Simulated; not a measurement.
# MnAu2: which magnetic order is lowest

A self-consistent run ends on one state, which hangs on the start. Several orders of MnAu2 are therefore started and their energies compared.

Method: PBEsol; plane-wave spin-polarised DFT, collinear, default PAW files, self-consistent single point.

The database entry behind the starting cell differs from later determinations by our own check (an axis about 1.9 % short against later determinations), so it need not match the best structure at ambient conditions.

In doubt: couplings from runs with rigid moments are approximate, which bears on exchange couplings and what follows from them.

**1. The starting structure**

Symmetry: I4/mmm, No. 139, tetragonal system. Conventional cell: a = 3.363 Å, b = 3.363 Å, c = 8.592 Å, α = 90.00°, β = 90.00°, γ = 90.00°. Nearest to Mn lie 10 Au at 2.70 to 3.01 Å. Au has 5 Au at 2.58 to 2.93 Å and 5 Mn at 2.70 to 3.01 Å nearest. Farther neighbours are not listed.

As a file:

```cif
data_structure
_symmetry_space_group_name_H-M 'P 1'
_symmetry_Int_Tables_number 1
_cell_length_a 4.9102
_cell_length_b 4.9102
_cell_length_c 4.9102
_cell_angle_alpha 139.948
_cell_angle_beta 139.948
_cell_angle_gamma 57.932
_cell_volume 48.59
loop_
_atom_site_label
_atom_site_type_symbol
_atom_site_fract_x
_atom_site_fract_y
_atom_site_fract_z
_atom_site_occupancy
Mn1 Mn 0.00000 0.00000 0.00000 1
Au2 Au 0.35000 0.35000 0.00000 1
Au3 Au 0.65000 0.65000 0.00000 1
```

**2. Order 1, typed as ferro +**

The density is converged from the given moments; the state reached depends on that start.

All moments start parallel, the simplest order.

input.yaml

```yaml
crystal:
  lattice:
    - [-1.6815, 1.6815, 4.296]
    - [1.6815, -1.6815, 4.296]
    - [1.6815, 1.6815, -4.296]
  atoms:
    - { symbol: Mn, position: [0.0, 0.0, 0.0], spin: 3.5 }
    - { symbol: Au, position: [0.35, 0.35, 0.0] }
    - { symbol: Au, position: [0.65, 0.65, 0.0] }
magnetization:
  spin_polarized: true
kpoints:
  mp_grid: { grid: [18, 18, 18] }
hamiltonian:
  xc: pbesol
scf:
  occupations: { method: fermi_dirac, width: 0.1 }
  lower_state_search: "off"
checkpoint:
  write: ground.run
  compress: false
  write_wavefunctions: false
  write_every: 100000
```

Started as:

```bash
$ dft run input.yaml --threads 2 --pin off --max-ram 5120MiB --backend cpu --events-out ev --progress --plain --runs-dir out
```

Numbers of over 12 decimals in the logs are rounded to 6 here.

The program printed:

```text
basis.fft_grid_basis auto: the FFT boxes are laid along the combinations [[1, 0, 1], [0, 1, 1], [0, 0, 1]] of the cell's own vectors, 3.363, 3.363 and 4.910 Å long. The dense box has 24×24×36 points. Along the cell's own vectors, as sized, it would have 36×36×36, 2.25 times as many. Of the 16 symmetry operations that the crystal satisfies within crystal.symmetry.tolerance (time reversal apart; of a slab, those that k [...]
Engine: dft, aarch64-unknown-linux-gnu
Pseudopotentials: kind: paw
Pseudopotential: Mn, paw, valence charge 15, recommended cutoff 420 eV (normal), Mn.paw
Pseudopotential: Au, paw, valence charge 19, recommended cutoff 420 eV (normal), Au.paw
Functional definition: PBEsol
  exchange = pbesol_x
  correlation = pbesol_c
Crystal: 3 atoms, lattice volume = 48.587 Å³
Basis set: ecut = 420 eV, 963 PW (Γ), FFT grids on a1+a3, a2+a3, a3
Bands: 34, of which v1, the nominal top of the filled ones, is band 27 counted from 1 (26 counted from 0)
Symmetry: 16 space group operations
Space group: I4/mmm (ITA 139), of the structure as read, at distance tolerance 3.6e-5 Å
Magnetic group: BNS 139.531 (UNI 1191), of the structure as read, at distance tolerance 3.6e-5 Å
k-points: 480 of 5832
Non-local potential: Mn, projectors of the file, l = 0: 3, l = 1: 2, l = 2: 3, l = 3: 1
Non-local potential: Au, projectors of the file, l = 0: 3, l = 1: 2, l = 2: 2, l = 3: 1
PAW form: soft (Blöchl's): semilocal exchange-correlation on the pseudo side does not see the compensation charge
PAW frozen core: Mn, regenerated for the run's functional, and the local potential with it (the file was generated under x = pbe(κ = 0.804, μ = 0.219515), c = pbe(β = 0.066725))
PAW frozen core: Au, regenerated for the run's functional, and the local potential with it (the file was generated under x = pbe(κ = 0.804, μ = 0.219515), c = pbe(β = 0.066725))
PAW one-centre angular grid: Mn, 590 points (default); XC on 64 Gauss nodes
PAW one-centre angular grid: Au, 590 points (default); XC on 64 Gauss nodes
Initial density: superposition of atomic densities (chi_scale 0.1, normalization cell, long waves kept (reshape's long-wave potential 0.00 eV rms))
Starting moments: Σ|m| = 3.5 μB on 1 of 3 sites
Initial wavefunctions: pseudopotential atomic-orbital guess
Functional: x = pbesol(κ = 0.804, μ = 0.123457), c = pbesol(β = 0.046)
SCF iter   1: F=—  HF=-29898.938710 eV  |F-HF|=—  |Δ(HF+E_count)|=         —  Δρ=4.13e-1 (↑1.74e-1 ↓4.13e-1)  dr2=2.25e2  dr2_m=9.13e0  M=0.534 μB ∫|m|=0.640 μB  β_m=0.30  ethr=3.10e-3  ⟨swp⟩=5.0  Hψ=108734  notcnv=0
preconditioner: auto → Kerker (q_TF=auto, 2.768 Å⁻¹)  [metal: Δε(μ)=0.002 eV  Ē_g=8.665 eV  σ=0.100 eV  W_gap=0.00  n_scr=14 (ndim 8)  ℏωp=28.7 eV  f_vac=0.000  D(μ)=4.13/eV (n_scr^D=36)]
spin=Collinear: Kerker preconditioning applied to the charge; magnetization (m = ρ↑ − ρ↓) channel mixes plain (no charge-response kernel on spin).
SCF iter   2: F=—  HF=-29887.057435 eV  |F-HF|=—  |Δ(HF+E_count)|=    1.19e1  Δρ=1.54e-1 (↑1.54e-1 ↓1.06e-1)  dr2=2.32e1  dr2_m=3.02e-1  M=3.460 μB ∫|m|=3.501 μB  β_m=0.30  ethr=3.10e-3  ⟨swp⟩=4.1  Hψ=85638  notcnv=0  defer=717
SCF iter   3: F=—  HF=-29883.405707 eV  |F-HF|=—  |Δ(HF+E_count)|=    3.65e0  Δρ=6.42e-2 (↑2.99e-2 ↓6.42e-2)  dr2=2.53e0  dr2_m=2.30e-1  M=3.797 μB ∫|m|=3.914 μB  β_m=0.30  ethr=3.10e-3  ⟨swp⟩=3.8  Hψ=77782  notcnv=0  defer=444
SCF iter   4: F=—  HF=-29883.091598 eV  |F-HF|=—  |Δ(HF+E_count)|=   3.14e-1  Δρ=5.01e-2 (↑5.01e-2 ↓1.50e-2)  dr2=1.81e0  dr2_m=3.28e-1  M=3.777 μB ∫|m|=3.919 μB  β_m=0.30  ethr=3.10e-3  ⟨swp⟩=2.7  Hψ=65844  notcnv=0  defer=573
SCF iter   5: F=—  HF=-29882.962054 eV  |F-HF|=—  |Δ(HF+E_count)|=   1.30e-1  Δρ=3.91e-2 (↑1.16e-2 ↓3.91e-2)  dr2=5.52e-1  dr2_m=2.28e-1  M=3.915 μB ∫|m|=4.073 μB  β_m=0.30  ethr=3.10e-3  ⟨swp⟩=2.6  Hψ=47499  notcnv=0  defer=623
Mixer restart at iter 5: flushing history
spin-set hold released at iteration 5 (the charge has settled, or the pull on large starting moments outlasts its swing): the magnetisation degrees of freedom join the quasi-Newton model from the next iteration; the mixer history was flushed
SCF iter   6: F=—  HF=-29882.922348 eV  |F-HF|=—  |Δ(HF+E_count)|=   3.97e-2  Δρ=2.19e-2 (↑1.87e-2 ↓2.19e-2)  dr2=3.33e-2  dr2_m=1.77e-1  M=3.935 μB ∫|m|=4.110 μB  β_m=0.45  ethr=1.04e-3  ⟨swp⟩=2.0  Hψ=47866  notcnv=0  defer=574
SCF iter   7: F=—  HF=-29882.946645 eV  |F-HF|=—  |Δ(HF+E_count)|=   2.43e-2  Δρ=1.36e-2 (↑9.28e-3 ↓1.36e-2)  dr2=1.80e-2  dr2_m=5.64e-2  M=3.964 μB ∫|m|=4.158 μB  β_m=0.69  ethr=6.28e-5  ⟨swp⟩=1.9  Hψ=43768  notcnv=0  defer=574
SCF iter   8: F=—  HF=-29882.957345 eV  |F-HF|=—  |Δ(HF+E_count)|=   1.07e-2  Δρ=1.14e-3 (↑1.14e-3 ↓5.86e-4)  dr2=1.11e-3  dr2_m=6.90e-5  M=3.997 μB ∫|m|=4.222 μB  β_m=0.76  ethr=3.40e-5  ⟨swp⟩=2.0  Hψ=47999  notcnv=0  defer=574
SCF iter   9: F=—  HF=-29882.957295 eV  |F-HF|=—  |Δ(HF+E_count)|=   5.05e-5  Δρ=2.63e-4 (↑2.63e-4 ↓1.93e-4)  dr2=1.24e-4  dr2_m=2.97e-6  M=3.998 μB ∫|m|=4.224 μB  β_m=0.88  ethr=2.09e-6  ⟨swp⟩=1.7  Hψ=37987  notcnv=0  defer=574
SCF iter  10: F=—  HF=-29882.957276 eV  |F-HF|=—  |Δ(HF+E_count)|=   1.83e-5  Δρ=4.28e-5 (↑4.28e-5 ↓3.98e-5)  dr2=4.34e-6  dr2_m=5.67e-8  M=3.998 μB ∫|m|=4.225 μB  β_m=0.94  ethr=2.33e-7  ⟨swp⟩=2.3  Hψ=44381  notcnv=0  defer=574
SCF iter  11: F=—  HF=-29882.957274 eV  |F-HF|=—  |Δ(HF+E_count)|=   2.52e-6  Δρ=5.04e-5 (↑5.04e-5 ↓2.26e-5)  dr2=2.25e-6  dr2_m=1.10e-7  M=3.998 μB ∫|m|=4.225 μB  β_m=0.97  ethr=8.19e-9  ⟨swp⟩=2.3  Hψ=49703  notcnv=0  defer=574
SCF iter  12: F=—  HF=-29882.957273 eV  |F-HF|=—  |Δ(HF+E_count)|=   3.85e-7  Δρ=9.58e-6 (↑5.94e-6 ↓9.58e-6)  dr2=1.24e-7  dr2_m=2.56e-9  M=3.998 μB ∫|m|=4.225 μB  β_m=0.99  ethr=4.25e-9  ⟨swp⟩=2.1  Hψ=43194  notcnv=0  defer=574
iter 13 met the thresholds in force, and the SCF goes on: an eigenvalue changes by 0.59 meV, over its tolerance of 0.50 meV (output.eigenvalues, Limitations)
SCF iter  13: F=-29882.957273 eV  HF=-29882.957273 eV  |F-HF|=9.91e-9  |Δ(HF+E_count)|=   9.17e-9  Δρ=2.94e-6 (↑2.94e-6 ↓1.39e-6)  dr2=1.13e-8  dr2_m=3.43e-10  M=3.998 μB ∫|m|=4.225 μB  β_m=0.97  ethr=1.89e-10  ⟨swp⟩=5.6  Hψ=88922  notcnv=0
SCF iter  14: F=-29882.957273 eV  HF=-29882.957273 eV  |F-HF|=4.07e-10  |Δ(HF+E_count)|=   1.47e-9  Δρ=4.18e-7 (↑4.18e-7 ↓3.44e-7)  dr2=4.68e-10  dr2_m=2.08e-12  M=3.998 μB ∫|m|=4.225 μB  ethr=2.13e-11  ⟨swp⟩=1.0  Hψ=69938  notcnv=0
SCF 1 converged in 14 iterations: F = -29882.957273 eV  dr2 = 4.68e-10
  greatest PAW one-centre occupation: 1.002 electrons in one spin orbital (limit 2), on the Mn atom at site 0 (counted from 0), in its partial waves of l = 1
SCF converged after 14 iterations
an eigenvalue changed by more than its tolerance at an iteration that met the thresholds in force, so the SCF went on 1 time: the last check found none over its tolerance
Magnetization: 3.9982 μB (28.4991 up, 24.5009 down)
Absolute magnetization: 4.2278 μB (∫|ρ↑−ρ↓|, with the PAW one-centre terms)
Spin contamination: 0.1688 ħ² per cell (⟨S²⟩ above its minimum at these occupations)
Per-site moments (μB) at R_I (Å): [(3.784512, 1.115726), (0.080289, 1.06326), (0.080289, 1.06326)]
Free energy (F): -29882.957273 eV
Harris-Foulkes:  -29882.957273 eV  (|F-HF|=4.07e-10)
Internal energy: -29882.926453 eV  (E = F + TS)
E sigma→0 (E₀):  -29882.941863 eV
Entropy (-TS):   -0.030820 eV (-10.273 meV/atom)
Fermi energy:    19.006224 eV
--- Per-component energies (eV) ---
  E_band       = -670.611943
  E_kinetic    = 1511.293803
  E_local      = -5365.091090  (includes V_loc(G=0)·N_el)
  E_nonlocal   = 401.906036
  E_hartree    = 2252.326496
  E_xc         = -565.864415
  E_vxc        = -694.064249  (∫ρ·V_xc dr)
  E_paw        = -20404.568565  (= ΣΔE_a)
  E_vpaw       = -1029.311843  (= ΣTr[D̂ρ^β])
  E_aug_tail   = 0.002698  (compensation charges beyond the density's cutoff)
  E_ewald      = -7713.720024
  E_core_change = 0.788608  (= ΣΔE_core)
  E_smearing   = -0.030820  (= −TS)
  E_closure    = 0.000000  (closes the sum)
  Σ components = -29882.957273   (vs F -29882.957273, Δ=0.00e0)
```

Elapsed: 69 s, on 2 threads of Arm Neoverse V1, shared host; peak memory 1.1 GiB.

Site moment by atom:

| atom | site moment (μB) |
| --- | --- |
| Mn1 | 3.78 |
| Au2 | 0.08 |
| Au3 | 0.08 |

The run ends ferromagnetic, with moments up to 3.78 μB.

**3. Order 2, typed as antiferro q=(0,0,1/2) +−**

Wavevectors q are in fractions of the reciprocal vectors of the first cell as typed.

Now an order with opposed moments, at the same cutoff and smearing.

The cell is doubled to 6 atoms to hold this order.

input.yaml, the sections that differ from step 2:

```yaml
crystal:
  lattice:
    - [-1.6815, 1.6815, 4.296]
    - [1.6815, -1.6815, 4.296]
    - [3.363, 3.363, -8.592]
  atoms:
    - { symbol: Mn, position: [0.0, 0.0, 0.0], spin: 3.5 }
    - { symbol: Mn, position: [0.0, 0.0, 0.5], spin: -3.5 }
    - { symbol: Au, position: [0.35, 0.35, 0.0] }
    - { symbol: Au, position: [0.35, 0.35, 0.5] }
    - { symbol: Au, position: [0.65, 0.65, 0.0] }
    - { symbol: Au, position: [0.65, 0.65, 0.5] }
kpoints:
  mp_grid: { grid: [18, 18, 9] }
# magnetization, hamiltonian, scf, checkpoint: as in step 2
```

The program printed:

```text
[...]
Crystal: 6 atoms, lattice volume = 97.174 Å³
Basis set: ecut = 420 eV, 1899 PW (Γ), FFT grids on a1+a2+a3, a2, −a1+a2
Bands: 68, of which v1, the nominal top of the filled ones, is band 53 counted from 1 (52 counted from 0)
Symmetry: 8 space group operations
[...]
k-points: 455 of 2916
[...]
Starting moments: Σ|m| = 7 μB on 2 of 6 sites
Starting magnetic order: antiferromagnet; a translation exchanges its spin sublattices: spin-degenerate at every k-point
[...]
SCF iter   1: F=—  HF=-59797.906120 eV  |F-HF|=—  |Δ(HF+E_count)|=         —  Δρ=3.16e-1 (↑3.16e-1 ↓3.16e-1)  dr2=4.50e2  dr2_m=1.81e1  M=0.000 μB ∫|m|=1.299 μB  β_m=0.30  ethr=3.10e-3  ⟨swp⟩=4.7  Hψ=95630  notcnv=0  defer=727
[...]
SCF iter  13: F=-59765.540182 eV  HF=-59765.540182 eV  |F-HF|=7.27e-8  |Δ(HF+E_count)|=   2.27e-8  Δρ=4.09e-6 (↑4.09e-6 ↓4.09e-6)  dr2=7.84e-8  dr2_m=6.64e-10  M=0.000 μB ∫|m|=8.265 μB  ethr=9.43e-11  ⟨swp⟩=8.8  Hψ=105091  notcnv=0
SCF 1 converged in 13 iterations: F = -59765.540182 eV  dr2 = 7.84e-8
[...]
SCF converged after 13 iterations
Magnetization: 0.0000 μB (53.0000 up, 53.0000 down)
Absolute magnetization: 8.2809 μB (∫|ρ↑−ρ↓|, with the PAW one-centre terms)
[...]
Per-site moments (μB) at R_I (Å): [(3.805836, 1.115726), (-3.805836, 1.115726), (0.00104266, 1.06326), (-0.00104266, 1.06326), (0.00104266, 1.06326), (-0.00104266, 1.06326)]
Free energy (F): -59765.540182 eV
[...]
Internal energy: -59765.420731 eV  (E = F + TS)
E sigma→0 (E₀):  -59765.480456 eV
Entropy (-TS):   -0.119450 eV (-19.908 meV/atom)
Fermi energy:    19.026968 eV
[...]
```

The job ended after 2 min (2 threads; peak memory 2.9 GiB).

Site moment by atom:

| atom | site moment (μB) |
| --- | --- |
| Mn1 | 3.81 |
| Mn2 | -3.81 |
| Au3 | 0.00 |
| Au4 | 0.00 |
| Au5 | 0.00 |
| Au6 | 0.00 |

The run ends antiferromagnetic, with moments up to 3.81 μB, 62.4 meV an atom above the first run in free energy.

**4. Run 3 (antiferro q=(0,1/2,0) +−)**

A self-consistent run from these starting moments shows which magnetic state they lead to.

This order needs a doubled cell of 6 atoms.

This run holds the same structure in another cell (b 4.910 → 9.820 Å, c 9.820 → 4.910 Å).

input.yaml, the sections that differ from step 3:

```yaml
crystal:
  lattice:
    - [-1.6815, 1.6815, 4.296]
    - [3.363, -3.363, 8.592]
    - [1.6815, 1.6815, -4.296]
  atoms:
    - { symbol: Mn, position: [0.0, 0.0, 0.0], spin: 3.5 }
    - { symbol: Mn, position: [0.0, 0.5, 0.0], spin: -3.5 }
    - { symbol: Au, position: [0.35, 0.175, 0.0] }
    - { symbol: Au, position: [0.35, 0.675, 0.0] }
    - { symbol: Au, position: [0.65, 0.325, 0.0] }
    - { symbol: Au, position: [0.65, 0.825, 0.0] }
kpoints:
  mp_grid: { grid: [18, 9, 18] }
# magnetization, hamiltonian, scf, checkpoint: as in step 3
```

The program printed:

```text
[...]
Crystal: 6 atoms, lattice volume = 97.174 Å³
Basis set: ecut = 420 eV, 1915 PW (Γ)
Bands: 68, of which v1, the nominal top of the filled ones, is band 53 counted from 1 (52 counted from 0)
Symmetry: 4 space group operations
[...]
k-points: 775 of 2916
[...]
Starting moments: Σ|m| = 7 μB on 2 of 6 sites
[...]
Absolute magnetization: 8.2993 μB (∫|ρ↑−ρ↓|, with the PAW one-centre terms)
[...]
Per-site moments (μB) at R_I (Å): [(3.793979, 1.115726), (-3.793979, 1.115726), (0.018692, 1.06326), (-0.018692, 1.06326), (-0.018692, 1.06326), (0.018692, 1.06326)]
Free energy (F): -59765.649097 eV
[...]
Internal energy: -59765.542891 eV  (E = F + TS)
E sigma→0 (E₀):  -59765.595994 eV
Entropy (-TS):   -0.106206 eV (-17.701 meV/atom)
Fermi energy:    19.096659 eV
[...]
[key lines of the parts left out:]
SCF converged after 14 iterations
Magnetization: 0.0000 μB (53.0000 up, 53.0000 down)
```

Wall time 3.2 min (2 threads); peak memory 4.2 GiB.

Site moment by atom:

| atom | site moment (μB) |
| --- | --- |
| Mn1 | 3.79 |
| Mn2 | -3.79 |
| Au3 | 0.02 |
| Au4 | -0.02 |
| Au5 | -0.02 |
| Au6 | 0.02 |

The run ends antiferromagnetic, with moments up to 3.79 μB, 44.2 meV an atom above the first run in free energy.

**5. Run 4 (antiferro q=(1/2,1/2,1/2) +−)**

This order needs a doubled cell of 6 atoms.

This run holds the same structure in another cell (a 4.910 → 9.820 Å, b 9.820 → 8.592 Å, c 4.910 → 3.363 Å, α 139.9 → 90.0°, β 139.9 → 70.0°, γ 57.9 → 29.0°).

input.yaml, the sections that differ from step 4:

```yaml
crystal:
  lattice:
    - [-3.363, 3.363, 8.592]
    - [0.0, 0.0, 8.592]
    - [0.0, 3.363, 0.0]
  atoms:
    - { symbol: Mn, position: [0.0, 0.0, 0.0], spin: 3.5 }
    - { symbol: Mn, position: [0.5, 0.0, 0.0], spin: -3.5 }
    - { symbol: Au, position: [0.0, 0.35, 0.0] }
    - { symbol: Au, position: [0.5, 0.35, 0.0] }
    - { symbol: Au, position: [0.0, 0.65, 0.0] }
    - { symbol: Au, position: [0.5, 0.65, 0.0] }
kpoints:
  mp_grid: { grid: [9, 18, 18] }
# magnetization, hamiltonian, scf, checkpoint: as in step 4
```

The program printed:

```text
[...]
Crystal: 6 atoms, lattice volume = 97.174 Å³
Basis set: ecut = 420 eV, 1925 PW (Γ), FFT grids on a1−a2−a3, a2, a3
Bands: 68, of which v1, the nominal top of the filled ones, is band 53 counted from 1 (52 counted from 0)
Symmetry: 16 space group operations
[...]
k-points: 275 of 2916
[...]
Starting moments: Σ|m| = 7 μB on 2 of 6 sites
[...]
Absolute magnetization: 8.5633 μB (∫|ρ↑−ρ↓|, with the PAW one-centre terms)
[...]
Per-site moments (μB) at R_I (Å): [(3.844644, 1.115726), (-3.844644, 1.115726), (-0.077838, 1.06326), (0.077838, 1.06326), (-0.077838, 1.06326), (0.077838, 1.06326)]
Free energy (F): -59765.678088 eV
[...]
Internal energy: -59765.575344 eV  (E = F + TS)
E sigma→0 (E₀):  -59765.626716 eV
Entropy (-TS):   -0.102744 eV (-17.124 meV/atom)
Fermi energy:    19.111804 eV
[...]
[key lines of the parts left out:]
SCF converged after 14 iterations
Magnetization: 0.0000 μB (53.0000 up, 53.0000 down)
```

Elapsed: 81 s, on 2 threads; peak memory 1.9 GiB; 2.7 min of CPU time.

The run ends antiferromagnetic, with moments up to 3.84 μB, 39.4 meV an atom above the first run in free energy.

**6. Energies of the orders**

Lowest of the starts tried; no proof of the ground state. Ranking, by row:

| typed order | final state | order kept | energy over the lowest (meV an atom) | energy (meV a magnetic atom) | largest moment (μB) | net moment (μB a cell) | atoms |
| --- | --- | --- | --- | --- | --- | --- | --- |
| ferro + | ferromagnetic | yes | 0 | 0 | 3.785 | 3.998 | 3 |
| antiferro q=(1/2,1/2,1/2) +- | antiferromagnetic | yes | 39.41 | 118.2 | 3.845 | 0 | 6 |
| antiferro q=(0,1/2,0) +- | antiferromagnetic | yes | 44.24 | 132.7 | 3.794 | 0 | 6 |
| antiferro q=(0,0,1/2) +- | antiferromagnetic | yes | 62.39 | 187.2 | 3.806 | 0 | 6 |

**7. Against a Heisenberg model**

Couplings from a run on the lowest state (rigid moments), the nearest shells, then any above a tenth of the largest J:

| pair | distance (Å) | mean J (meV) | range within the shell (meV) |
| --- | --- | --- | --- |
| Mn–Mn | 3.36 | 11.2 | 0 |
| Mn–Mn | 4.76 | 1.01 | 0 |
| Mn–Mn | 4.91 | 5.67 | 0 |
| Mn–Mn | 6.73 | -0.526 | 0 |
| Mn–Mn | 6.84 | 0.815 | 0 |
| Mn–Mn | 7.52 | -0.181 | 0 |
| Mn–Mn | 8.33 | -1.19 | 0 |
| Mn–Mn | 8.59 | -1.31 | 0 |

With E = −Σ J e·e over ordered pairs, summed pair by pair out to 10.91 Å, the orders cost (meV a magnetic atom):

| typed order | self-consistent | from the couplings |
| --- | --- | --- |
| ferro + | 0.0 | 0.0 |
| antiferro q=(1/2,1/2,1/2) +- | 118.2 | 99.0 |
| antiferro q=(0,1/2,0) +- | 132.7 | 99.7 |
| antiferro q=(0,0,1/2) +- | 187.2 | 137.8 |

**8. What came out**

| Quantity | Value |
| --- | --- |
| lowest state found | ferromagnetic (typed ferro +) |
| largest site moment in that state | 3.78 μB |
| net moment a cell in that state | 4 μB |
| next state | antiferromagnetic, 118 meV a magnetic atom higher |

What this shows: Of the runs that finished, the ferromagnetic state from the start «ferro +» lies lowest, with moments up to 3.78 μB, 118 meV a magnetic atom below the next, an antiferromagnetic state. The moments on Mn change by no more than 2 % between the orders, so they keep their size. The couplings rank the orders as the self-consistent runs do; the largest miss is 49.4 meV, on an order at 187 meV.

What this leaves open: Only free energies at a smearing of 0.1 eV are compared; with states at the Fermi level the differences shift at zero width. Only 4 distinct end states were reached, which is no proof of the ground state: further patterns and wavevectors are not in the ranking. The cell is a database entry; whether it is the phase that this substance takes at low temperature was not checked, so the results belong to this structure alone. The program's own search for lower states was off in the run that this rests on.

[Logs and program files are shortened in this print: banners, set-up blocks, solver, clock and traceback lines can be left out without a mark of their own.]

[Logs are printed without paths, hosts, clocks, repeated set-up lines and the standing remarks that a program may print on its own settings, such as how far it seeks lower states.]

[Hosts, paths, dates, database ids (printed as entryN), source tags and the programs' standing remarks are cut or masked in the printed files.]

[Where a cell is said to come from a database of computed structures, the database is the Materials Project.]
